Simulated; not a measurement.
## Polarisability and absorbance of two-dimensional InSbSe3 (model structure)

Wanted: the polarisability per area and the absorbance of a InSbSe3 (model structure) sheet. The cell was made here by substitution or stacking, whether or not such a phase is known.

Main program and level: unnamed code; DFT, PBE, plane-wave PAW, default files, scalar-relativistic, independent-particle optical response without local fields.

### 1. The starting structure

The cell holds 5 atoms: 1 Sb, 1 In and 3 Se. Cell: a = 4.069 Å, b = 4.069 Å, c = 37.045 Å, α = 90.0°, β = 90.0°, γ = 60.0°. All Bi replaced by Sb in a single layer of InBiSe3. Vacuum lies along c. The height across the vacuum is the one that the program set for its solve, not the one typed.

### 2. Relaxation

The structure was built or cut out here, so it is relaxed before any spectrum is computed.

This step: DFT, PBE, plane-wave PAW, default files, scalar-relativistic, relaxation.

File input.yaml:

```yaml
crystal:
  lattice:
    - [4.06922514, 0.0, 0.0]
    - [2.03461258, 3.52405235, 0.0]
    - [0.0, 0.0, 22.70622217]
  atoms:
    - { symbol: Sb, position: [0.33333333, 0.33333333, 0.4233143] }
    - { symbol: In, position: [0.66666667, 0.66666667, 0.58913336] }
    - { symbol: Se, position: [0.0, 0.0, 0.51010379] }
    - { symbol: Se, position: [0.66666667, 0.66666667, 0.35416657] }
    - { symbol: Se, position: [0.33333333, 0.33333333, 0.64583343] }
  periodic: [true, true, false]
kpoints:
  mp_grid: { grid: [8, 8, 1] }
scf:
  occupations: { method: fermi_dirac, width: 0.05 }
hamiltonian:
  xc: pbe
  pseudopotentials: { kind: paw }
output:
  forces: true
  stress: true
relax:
  f_tol: 0.02
  max_steps: 50
  cell: {}
```

Launch:

```bash
$ dft run input.yaml --threads 4 --pin off --max-ram 8192MiB --backend cpu --events-out ev --progress --plain --runs-dir out
```

Numbers of over 12 decimals in the logs are rounded to 6 here.

The log of the run:

```text
Warning: crystal.periodic: the lattice vector that does not repeat stood 0.000° off the slab's normal, 22.706 Å along it as the deck builds it. The run solves the slab on a vector along the normal, 37.045 Å long, with every atom where it was (on the deck's vector they left 16.08 Å outside them, and the widest stretch free of ions among them is 1.97 Å). A fractional position that the run reports is one of the run's ce [...]
crystal.periodic: the lattice vector that does not repeat stood 0.000° off the slab's normal, 22.706 Å along it as the deck builds it. The run solves the slab on a vector along the normal, 37.045 Å long, with every atom where it was (on the deck's vector they left 16.08 Å outside them, and the widest stretch free of ions among them is 1.97 Å). A fractional position that the run reports is one of the run's cell, which [...]
Engine: dft, x86_64-unknown-linux-gnu
Pseudopotentials: kind: paw
Pseudopotential: Sb, paw, valence charge 15, recommended cutoff 420 eV (normal), Sb.paw
Pseudopotential: In, paw, valence charge 13, recommended cutoff 420 eV (normal), In.paw
Pseudopotential: Se, paw, valence charge 16, recommended cutoff 420 eV (normal), Se.paw
Functional definition: PBE
  parameter kappa = 0.804
  parameter beta = 0.066725
  exchange = pbe_x(kappa = kappa, mu = beta*pi^2/3)
  correlation = pbe_c(beta = beta)
Crystal: 5 atoms, lattice volume = 531.236 Å³
Basis set: ecut = 420 eV, 10383 PW (Γ), exchange–correlation on 60×60×500 points (8 copies of the dense FFT grid, shifted against one another)
Bands: 46, of which v1, the nominal top of the filled ones, is band 38 counted from 1 (37 counted from 0)
Symmetry: 6 space group operations
Space group: P3m1 (ITA 156), of the structure as read, at distance tolerance 8.1e-5 Å
k-points: 10 of 64 (time reversal used)
Non-local potential: Sb, projectors of the file, l = 0: 2, l = 1: 2, l = 2: 2, l = 3: 2
Non-local potential: In, projectors of the file, l = 0: 2, l = 1: 2, l = 2: 2, l = 3: 2
Non-local potential: Se, projectors of the file, l = 0: 2, l = 1: 2, l = 2: 3, l = 3: 1
PAW form: soft (Blöchl's): semilocal exchange-correlation on the pseudo side does not see the compensation charge
PAW one-centre angular grid: Sb, 590 points (default); XC on 64 Gauss nodes
PAW one-centre angular grid: In, 590 points (default); XC on 64 Gauss nodes
PAW one-centre angular grid: Se, 590 points (default); XC on 64 Gauss nodes
Initial density: superposition of atomic densities (neutral atoms: chi_scale 0, normalization atom), corrected by the library's trained network
Initial wavefunctions: pseudopotential atomic-orbital guess
Functional: x = pbe(κ = 0.804, μ = 0.219515), c = pbe(β = 0.066725)
SCF iter   1: F=—  HF=-28491.450023 eV  |F-HF|=—  |Δ(HF+E_count)|=         —  Δρ=9.03e-4  dr2=8.05e-3  ethr=1.77e-3  ⟨swp⟩=15.8  Hψ=2700  notcnv=0  defer=4
preconditioner: auto → Resta (q_TF=auto, 1.973 Å⁻¹)  ε∞=1.7  [insulator: Δε(μ)=0.852 eV  Ē_g=11.733 eV  σ=0.050 eV  W_gap=1.00  n_scr=76 (ndim 8)  ℏωp=9.7 eV  f_vac=0.729  D(μ)=0.00/eV (n_scr^D=0)  ε∞_Penn≈1.7  vacuum switching on, ρ_ref=1.0e-2 e/Å³]
SCF iter   2: F=—  HF=-28491.448173 eV  |F-HF|=—  |Δ(HF+E_count)|=   1.85e-3  Δρ=4.96e-4  dr2=5.04e-3  ethr=1.06e-5  ⟨swp⟩=4.1  Hψ=1218  notcnv=0  defer=24
SCF iter   3: F=—  HF=-28491.447815 eV  |F-HF|=—  |Δ(HF+E_count)|=   3.58e-4  Δρ=3.25e-4  dr2=1.94e-3  ethr=6.63e-6  ⟨swp⟩=2.0  Hψ=511  notcnv=0  defer=24
SCF iter   4: F=—  HF=-28491.448131 eV  |F-HF|=—  |Δ(HF+E_count)|=   3.16e-4  Δρ=2.21e-4  dr2=4.77e-3  ethr=2.56e-6  ⟨swp⟩=2.3  Hψ=496  notcnv=0  defer=24  recentre
SCF iter   5: F=—  HF=-28491.447927 eV  |F-HF|=—  |Δ(HF+E_count)|=   2.04e-4  Δρ=1.83e-4  dr2=1.15e-3  ethr=2.56e-6  ⟨swp⟩=2.4  Hψ=493  notcnv=0  defer=24
SCF iter   6: F=—  HF=-28491.447971 eV  |F-HF|=—  |Δ(HF+E_count)|=   4.39e-5  Δρ=7.42e-5  dr2=9.84e-5  ethr=1.51e-6  ⟨swp⟩=1.6  Hψ=458  notcnv=0  defer=24
SCF iter   7: F=—  HF=-28491.447951 eV  |F-HF|=—  |Δ(HF+E_count)|=   1.93e-5  Δρ=2.29e-5  dr2=2.24e-6  ethr=1.30e-7  ⟨swp⟩=2.5  Hψ=554  notcnv=0  defer=24
SCF iter   8: F=—  HF=-28491.447954 eV  |F-HF|=—  |Δ(HF+E_count)|=   2.49e-6  Δρ=8.66e-6  dr2=9.54e-7  ethr=2.95e-9  ⟨swp⟩=3.0  Hψ=941  notcnv=0  defer=24
SCF iter   9: F=—  HF=-28491.447954 eV  |F-HF|=—  |Δ(HF+E_count)|=   1.63e-7  Δρ=3.05e-6  dr2=1.34e-7  ethr=1.25e-9  ⟨swp⟩=2.6  Hψ=729  notcnv=0  defer=24
SCF iter  10: F=-28491.447954 eV  HF=-28491.447954 eV  |F-HF|=1.38e-10  |Δ(HF+E_count)|=   7.70e-9  Δρ=6.54e-7  dr2=3.98e-9  ethr=1.32e-10  ⟨swp⟩=6.0  Hψ=1821  notcnv=0
SCF 1 converged in 10 iterations: F = -28491.447954 eV  dr2 = 3.98e-9
  greatest PAW one-centre occupation: 1.000 electrons in one spin orbital (limit 2), on the Se atom at site 3 (counted from 0), in its partial waves of l = 2
relax step   1: F+E_penalty+E_count = -28491.44795370 eV  Δ(F+E_penalty+E_count) = +0.000e0 eV  max|allowed force component| = 3.748e-1 eV/Å  Δτ_max = 0.0000 Å  P = -0.573 N/m  Ω = 531.236 Å³  fix = [c, alpha, beta]  reactions: c -0.000 N/m  (10 SCF iters, dr2 threshold 1.00e-7 eV, accepted)
Crystal: 5 atoms, lattice volume = 526.413 Å³
Basis set: ecut = 420 eV, 10299 PW (Γ), exchange–correlation on 60×60×500 points (8 copies of the dense FFT grid, shifted against one another)
Initial density: handed on by an earlier stage of this run
Initial wavefunctions: those handed on with the density
iter 1 solved again at ethr=7.06e-5 eV; its pass at ethr=3.10e-3 eV (dr2=5.36e-2 eV) is discarded
SCF iter   1: F=—  HF=-28491.440333 eV  |F-HF|=—  |Δ(HF+E_count)|=         —  Δρ=1.93e-3  dr2=4.78e-2  ethr=7.06e-5  ⟨swp⟩=3.7  Hψ=2414  notcnv=0
preconditioner: auto → Resta (q_TF=auto, 1.976 Å⁻¹)  ε∞=1.7  [insulator: Δε(μ)=0.628 eV  Ē_g=11.788 eV  σ=0.050 eV  W_gap=0.99  n_scr=76 (ndim 8)  ℏωp=9.7 eV  f_vac=0.731  D(μ)=0.01/eV (n_scr^D=0)  ε∞_Penn≈1.7  vacuum switching on, ρ_ref=1.0e-2 e/Å³]
SCF iter   2: F=—  HF=-28491.448879 eV  |F-HF|=—  |Δ(HF+E_count)|=   8.55e-3  Δρ=1.69e-3  dr2=2.69e-1  ethr=6.28e-5  ⟨swp⟩=4.0  Hψ=772  notcnv=0  defer=2  recentre
SCF iter   3: F=—  HF=-28491.436794 eV  |F-HF|=—  |Δ(HF+E_count)|=   1.21e-2  Δρ=1.46e-3  dr2=5.97e-2  ethr=6.28e-5  ⟨swp⟩=3.7  Hψ=782  notcnv=0  defer=19
SCF iter   4: F=—  HF=-28491.431955 eV  |F-HF|=—  |Δ(HF+E_count)|=   4.84e-3  Δρ=6.58e-4  dr2=2.24e-3  ethr=6.28e-5  ⟨swp⟩=2.1  Hψ=634  notcnv=0  defer=21
SCF iter   5: F=—  HF=-28491.431541 eV  |F-HF|=—  |Δ(HF+E_count)|=   4.14e-4  Δρ=2.34e-4  dr2=3.46e-4  ethr=2.94e-6  ⟨swp⟩=3.1  Hψ=695  notcnv=0  defer=21
[...]
SCF iter   2: F=—  HF=-28491.471904 eV  |F-HF|=—  |Δ(HF+E_count)|=   1.65e-3  Δρ=7.38e-4  dr2=1.65e-2  ethr=1.66e-5  ⟨swp⟩=2.6  Hψ=664  notcnv=0
SCF iter   3: F=—  HF=-28491.473224 eV  |F-HF|=—  |Δ(HF+E_count)|=   1.32e-3  Δρ=7.78e-4  dr2=4.60e-2  ethr=1.66e-5  ⟨swp⟩=3.0  Hψ=802  notcnv=0  defer=2  recentre
SCF iter   4: F=—  HF=-28491.470592 eV  |F-HF|=—  |Δ(HF+E_count)|=   2.63e-3  Δρ=2.88e-4  dr2=2.78e-3  ethr=1.66e-5  ⟨swp⟩=2.5  Hψ=661  notcnv=0  defer=6
SCF iter   5: F=—  HF=-28491.470378 eV  |F-HF|=—  |Δ(HF+E_count)|=   2.14e-4  Δρ=1.21e-4  dr2=9.80e-5  ethr=3.66e-6  ⟨swp⟩=2.0  Hψ=620  notcnv=0  defer=10
SCF iter   6: F=—  HF=-28491.470376 eV  |F-HF|=—  |Δ(HF+E_count)|=   1.52e-6  Δρ=5.20e-5  dr2=1.08e-5  ethr=1.29e-7  ⟨swp⟩=2.9  Hψ=690  notcnv=0  defer=10
SCF iter   7: F=—  HF=-28491.470373 eV  |F-HF|=—  |Δ(HF+E_count)|=   3.76e-6  Δρ=1.29e-5  dr2=1.61e-6  ethr=1.41e-8  ⟨swp⟩=3.9  Hψ=955  notcnv=0  defer=10
SCF iter   8: F=—  HF=-28491.470351 eV  |F-HF|=—  |Δ(HF+E_count)|=   2.22e-5  Δρ=3.24e-6  dr2=4.04e-8  ethr=2.11e-9  ⟨swp⟩=2.1  Hψ=538  notcnv=0  defer=11
SCF iter   9: F=—  HF=-28491.470351 eV  |F-HF|=—  |Δ(HF+E_count)|=   5.45e-8  Δρ=7.89e-7  dr2=4.70e-9  ethr=5.31e-11  ⟨swp⟩=3.0  Hψ=915  notcnv=0  defer=11
SCF iter  10: F=—  HF=-28491.470351 eV  |F-HF|=—  |Δ(HF+E_count)|=   3.49e-9  Δρ=2.10e-7  dr2=2.64e-10  ethr=6.19e-12  ⟨swp⟩=3.3  Hψ=980  notcnv=0  defer=11
SCF iter  11: F=—  HF=-28491.470351 eV  |F-HF|=—  |Δ(HF+E_count)|=  3.57e-10  Δρ=6.42e-8  dr2=5.81e-11  ethr=1.00e-12  ⟨swp⟩=2.9  Hψ=876  notcnv=0  defer=11
SCF iter  12: F=—  HF=-28491.470351 eV  |F-HF|=—  |Δ(HF+E_count)|=  2.91e-11  Δρ=3.09e-8  dr2=2.18e-11  ethr=1.00e-12  ⟨swp⟩=9.0  Hψ=2428  notcnv=0
SCF iter  13: F=—  HF=-28491.470351 eV  |F-HF|=—  |Δ(HF+E_count)|=  5.82e-11  Δρ=3.76e-8  dr2=1.25e-10  ethr=1.00e-12  ⟨swp⟩=7.0  Hψ=1982  notcnv=0  recentre
SCF iter  14: F=-28491.470351 eV  HF=-28491.470351 eV  |F-HF|=8.00e-11  |Δ(HF+E_count)|=  5.82e-11  Δρ=1.43e-8  dr2=2.19e-12  ethr=1.00e-12  ⟨swp⟩=5.9  Hψ=2001  notcnv=0
SCF 3 converged in 14 iterations: F = -28491.470351 eV  dr2 = 2.19e-12
relax step   3: F+E_penalty+E_count = -28491.47035056 eV  Δ(F+E_penalty+E_count) = -2.240e-2 eV  max|allowed force component| = 2.991e-2 eV/Å  Δτ_max = 0.0583 Å  P = -0.137 N/m  Ω = 528.268 Å³  energy of the carried Pulay correction = +1.189e-4 eV  fix = [c, alpha, beta]  reactions: c -0.000 N/m  (14 SCF iters, accepted)
[...]
relax step   4: F+E_penalty+E_count = -28491.47058725 eV  Δ(F+E_penalty+E_count) = -2.367e-4 eV  max|allowed force component| = 1.072e-2 eV/Å  Δτ_max = 0.0037 Å  P = -0.031 N/m  Ω = 527.532 Å³  energy of the carried Pulay correction = +1.485e-4 eV  fix = [c, alpha, beta]  reactions: c -0.000 N/m  (6 SCF iters, dr2 threshold 5.59e-8 eV, accepted)
Initial wavefunctions: pseudopotential atomic-orbital guess (no wavefunctions were taken with the density)
iter 1 solved again at ethr=1.97e-6 eV; its pass at ethr=3.10e-3 eV (dr2=1.50e-3 eV) is discarded
SCF iter   1: F=—  HF=-28491.470460 eV  |F-HF|=—  |Δ(HF+E_count)|=         —  Δρ=5.06e-6  dr2=7.56e-8  ethr=1.97e-6  ⟨swp⟩=4.8  Hψ=4129  notcnv=0
eigensolver tolerance schedule: the retry pair's looser diagonalisation over-reported the residual by 19781.12 of it (diagonalisation noise at an unbounded share of the residual, at the tolerance the schedule requests for it); recorded, not acted on — ethr = c·dr2/N_el stays at c = 1.0e-1
preconditioner: auto → Resta (q_TF=auto, 1.975 Å⁻¹)  ε∞=1.7  [insulator: Δε(μ)=0.748 eV  Ē_g=11.783 eV  σ=0.050 eV  W_gap=1.00  n_scr=76 (ndim 8)  ℏωp=9.7 eV  f_vac=0.730  D(μ)=0.00/eV (n_scr^D=0)  ε∞_Penn≈1.7  vacuum switching on, ρ_ref=1.0e-2 e/Å³]
SCF iter   2: F=—  HF=-28491.470434 eV  |F-HF|=—  |Δ(HF+E_count)|=   2.57e-5  Δρ=2.88e-6  dr2=1.05e-7  ethr=9.95e-11  ⟨swp⟩=5.5  Hψ=1565  notcnv=0
SCF iter   3: F=—  HF=-28491.470434 eV  |F-HF|=—  |Δ(HF+E_count)|=   2.13e-8  Δρ=2.36e-6  dr2=4.16e-7  ethr=9.95e-11  ⟨swp⟩=2.0  Hψ=514  notcnv=0  recentre
SCF iter   4: F=—  HF=-28491.470434 eV  |F-HF|=—  |Δ(HF+E_count)|=   1.92e-8  Δρ=1.58e-6  dr2=5.67e-8  ethr=9.95e-11  ⟨swp⟩=2.4  Hψ=527  notcnv=0
SCF iter   5: F=—  HF=-28491.470434 eV  |F-HF|=—  |Δ(HF+E_count)|=   1.19e-9  Δρ=4.20e-7  dr2=3.66e-9  ethr=7.46e-11  ⟨swp⟩=1.8  Hψ=507  notcnv=0
SCF iter   6: F=—  HF=-28491.470434 eV  |F-HF|=—  |Δ(HF+E_count)|=  1.09e-10  Δρ=2.28e-7  dr2=2.98e-10  ethr=4.81e-12  ⟨swp⟩=2.3  Hψ=600  notcnv=0
SCF iter   7: F=—  HF=-28491.470434 eV  |F-HF|=—  |Δ(HF+E_count)|=  6.55e-11  Δρ=8.21e-8  dr2=4.01e-11  ethr=1.00e-12  ⟨swp⟩=2.2  Hψ=641  notcnv=0
SCF iter   8: F=-28491.470434 eV  HF=-28491.470434 eV  |F-HF|=8.73e-11  |Δ(HF+E_count)|=  2.18e-11  Δρ=3.20e-8  dr2=5.48e-12  ethr=1.00e-12  ⟨swp⟩=8.2  Hψ=2423  notcnv=0
SCF 5 converged in 8 iterations: F = -28491.470434 eV  dr2 = 5.48e-12
relax step   5: F+E_penalty+E_count = -28491.47043408 eV  Δ(F+E_penalty+E_count) = +1.532e-4 eV  max|allowed force component| = 1.063e-2 eV/Å  Δτ_max = 0.0000 Å  P = -0.031 N/m  Ω = 527.532 Å³  fix = [c, alpha, beta]  reactions: c -0.000 N/m  stress off target by 3.12e-2 N/m on what of the cell is left free  SCF on the basis re-selected at this cell (its energy is not comparable with the rows above)  (8 SCF iters)
basis re-selected at this cell: Δ(F+E_penalty+E_count) = +1.532e-4 eV, ΔP = +0.000 N/m vs the last step (what re-selecting the basis moved, of the pressure what is left beyond the Pulay correction that the steps carried, after the strain that the cell walked since its last selection, with what the two solves' SCF thresholds leave and, on support functions, any second-order correction that the steps lacked; it is no m [...]
SCF converged after 8 iterations
Free energy (F): -28491.470434 eV
Harris-Foulkes:  -28491.470434 eV  (|F-HF|=8.73e-11)
Internal energy: -28491.470389 eV  (E = F + TS)
E sigma→0 (E₀):  -28491.470412 eV
Entropy (-TS):   -0.000045 eV (-0.009 meV/atom)
Fermi energy:    -5.232213 eV
--- Per-component energies (eV) ---
  E_band       = -2410.399760
  E_kinetic    = 802.273355
  E_local      = -245832.972657  (includes V_loc(G=0)·N_el)
  E_nonlocal   = -1057.715432
  E_hartree    = 122153.166969
  E_xc         = -664.616156
  E_vxc        = -487.652475  (∫ρ·V_xc dr)
  E_paw        = -14464.241230  (= ΣΔE_a)
  E_vpaw       = -140.664595  (= ΣTr[D̂ρ^β])
  E_aug_tail   = -0.001764  (compensation charges beyond the density's cutoff)
  E_ewald      = 110572.636527
  E_smearing   = -0.000045  (= −TS)
  E_closure    = 0.000000  (closes the sum)
  Σ components = -28491.470434   (vs F -28491.470434, Δ=0.00e0)
--- Forces (eV/Å), atoms counted from 1 ---
  atom   1  Sb     0.00000000    -0.00000000     0.00079178
  atom   2  In    -0.00000000     0.00000000     0.01063259
  atom   3  Se     0.00000000    -0.00000000    -0.00161462
  atom   4  Se    -0.00000000     0.00000000    -0.00170835
  atom   5  Se    -0.00000000     0.00000000    -0.00810165
  max |Σ_I F_I| component: 2.50e-7 eV/Å
--- 2D stress c σ (N/m, compression-positive) ---
       -0.031203       0.000000      -0.000000
       -0.000000      -0.031203      -0.000000
       -0.000000      -0.000000      -0.000000
  P = ½ c Tr σ = -0.0312 N/m
--- Relaxed structure (4 steps of the walk, 3 accepted, 1 SCFs on fresh bases) ---
  F+E_penalty+E_count = -28491.47043408 eV   max|allowed force component| = 1.063e-2 eV/Å   (the final SCF, on the basis selected at the relaxed cell)
  cell:  # Å, volume = 527.5324 Å³
    - [4.055017, -5.753343958795625e-9, 0]
    - [2.027509, 3.511748, 0]
    - [0, 0, 37.045305]
  atoms:
    - { symbol: Sb, position: [0.333333, 0.333333, 0.259895] }
    - { symbol: In, position: [0.666667, 0.666667, 0.360612] }
    - { symbol: Se, position: [0, -6.514916595583251e-19, 0.310984] }
    - { symbol: Se, position: [0.666667, 0.666667, 0.218285] }
    - { symbol: Se, position: [0.333333, 0.333333, 0.396376] }
```

Wall time 28 s (4 threads of Intel Xeon Platinum 8175M at 2.50GHz (Skylake/Cascade Lake), shared host); peak memory 1.1 GiB.

With the open boundary the program solves in a cell lengthened to 37.0 Å along the normal; volumes below are of that cell.

Relaxation path:

```tsv
step	energy less that of the first step (eV)	largest force component (eV/Å)	volume (Å³)
1	0.0000	0.3748	531.24
2	0.0164	0.4592	526.41
3	-0.0224	0.0299	528.27
4	-0.0226	0.0107	527.53
5*	-0.0225	0.0106	527.53
```

Relaxation steps marked * repeat the geometry before them on a plane-wave basis chosen anew for their cell, so energy and pressure can jump there. Relaxation step 2 was tried and not accepted.

Forces are held to the 6 operations that the run works with; a distortion that breaks them can't arise in this run.

```tsv
cell as run	before	after	change
a (Å)	4.069	4.055	-0.3 %
b (Å)	4.069	4.055	-0.3 %
```

The atoms that moved most (Å, along periodic axes as changes of fractional coordinates times the final cell, across vacuum about the mean position):

```tsv
atom	dx	dy	dz	length
Se3	0.000	0.000	-0.062	0.062
Se4	0.000	0.000	0.045	0.045
Se5	0.000	0.000	0.019	0.019
In2	0.000	0.000	-0.018	0.018
Sb1	0.000	0.000	0.016	0.016
```

Final coordinates:

```xyz
5
Lattice="4.0550 0.0000 0.0000 2.0275 3.5117 0.0000 0.0000 0.0000 37.0453" Properties=species:S:1:pos:R:3
Sb    2.0275    1.1706    9.6279
In    4.0550    2.3412   13.3590
Se    0.0000    0.0000   11.5205
Se    4.0550    2.3412    8.0864
Se    2.0275    1.1706   14.6839
```

The relaxation ends with a largest force component of 0.011 eV/Å.

(Part 1 of 2 ends here.)

[Logs are printed without paths, hosts, clocks, repeated set-up lines and the standing remarks that a program may print on its own settings, such as how far it seeks lower states.]

[Hosts, paths, dates, database ids (printed as entryN), source tags and the programs' standing remarks are cut or masked in the printed files.]
